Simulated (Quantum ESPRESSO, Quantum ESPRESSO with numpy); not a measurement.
# Calculated records

```cif
data_cao
_symmetry_space_group_name_H-M 'Fm-3m'
_symmetry_Int_Tables_number 225
_cell_length_a 4.8130
_cell_length_b 4.8130
_cell_length_c 4.8130
_cell_angle_alpha 90.000
_cell_angle_beta 90.000
_cell_angle_gamma 90.000
_cell_volume 111.49
loop_
_atom_site_label
_atom_site_type_symbol
_atom_site_symmetry_multiplicity
_atom_site_Wyckoff_symbol
_atom_site_fract_x
_atom_site_fract_y
_atom_site_fract_z
_atom_site_occupancy
Ca1 Ca 4 a 0.00000 0.00000 0.00000 1
O1 O 4 b 0.50000 0.00000 0.00000 1
_calc_subject 'Band extrema and thermoelectric coefficients of CaO (Lime)'
_calc_method 'DFT PBE, scalar-relativistic, plane waves, PseudoDojo norm-conserving pseudopotentials, table sr-pbe-0.4.1-standard'
_calc_program 'Quantum ESPRESSO 7.5 and Quantum ESPRESSO with numpy post-processing'
_calc_settings_of_one_run 'cutoff 84 Ry, 8×8×8 k-mesh, fixed occupations, 16 bands'
_calc_cost '4 runs, 74 s in all on 4 MPI ranks of Arm Neoverse V1, shared host (the runs of this entry)'
_calc_notes 'Semilocal functionals usually give gaps that are too small, and light masses that are too light along with them. Without spin–orbit coupling the valence top is threefold; the coupling would split off one band and change the heavy-hole masses.'
_calc_gap '3.662 eV, indirect'
_calc_valence_band_maximum 'Γ'
_calc_conduction_band_minimum 'X'
_calc_electron_masses_m '0.44, 0.44, 1.42'
_calc_electron_valleys '3'
_calc_hole_masses_along_100_from_the_top_branch_down_m '2.88, 2.88, 0.357'
_calc_hole_masses_along_111_from_the_top_branch_down_m '1.35, 1.35, 0.496'
_calc_seebeck_coefficient_at_300_k_n_type_1e19_cm_minus3_x_y_z '-332, -332, -332 µV/K'
_calc_seebeck_coefficient_at_300_k_p_type_1e19_cm_minus3_x_y_z '458, 458, 458 µV/K'
```

[Launcher and loader lines and one remark on files are left out of these logs.]

[Logs are printed without paths, hosts, clocks, repeated set-up lines and the standing remarks that a program may print on its own settings, such as how far it seeks lower states.]

[Hosts, paths, dates, database ids (printed as entryN), source tags and the programs' standing remarks are cut or masked in the printed files.]
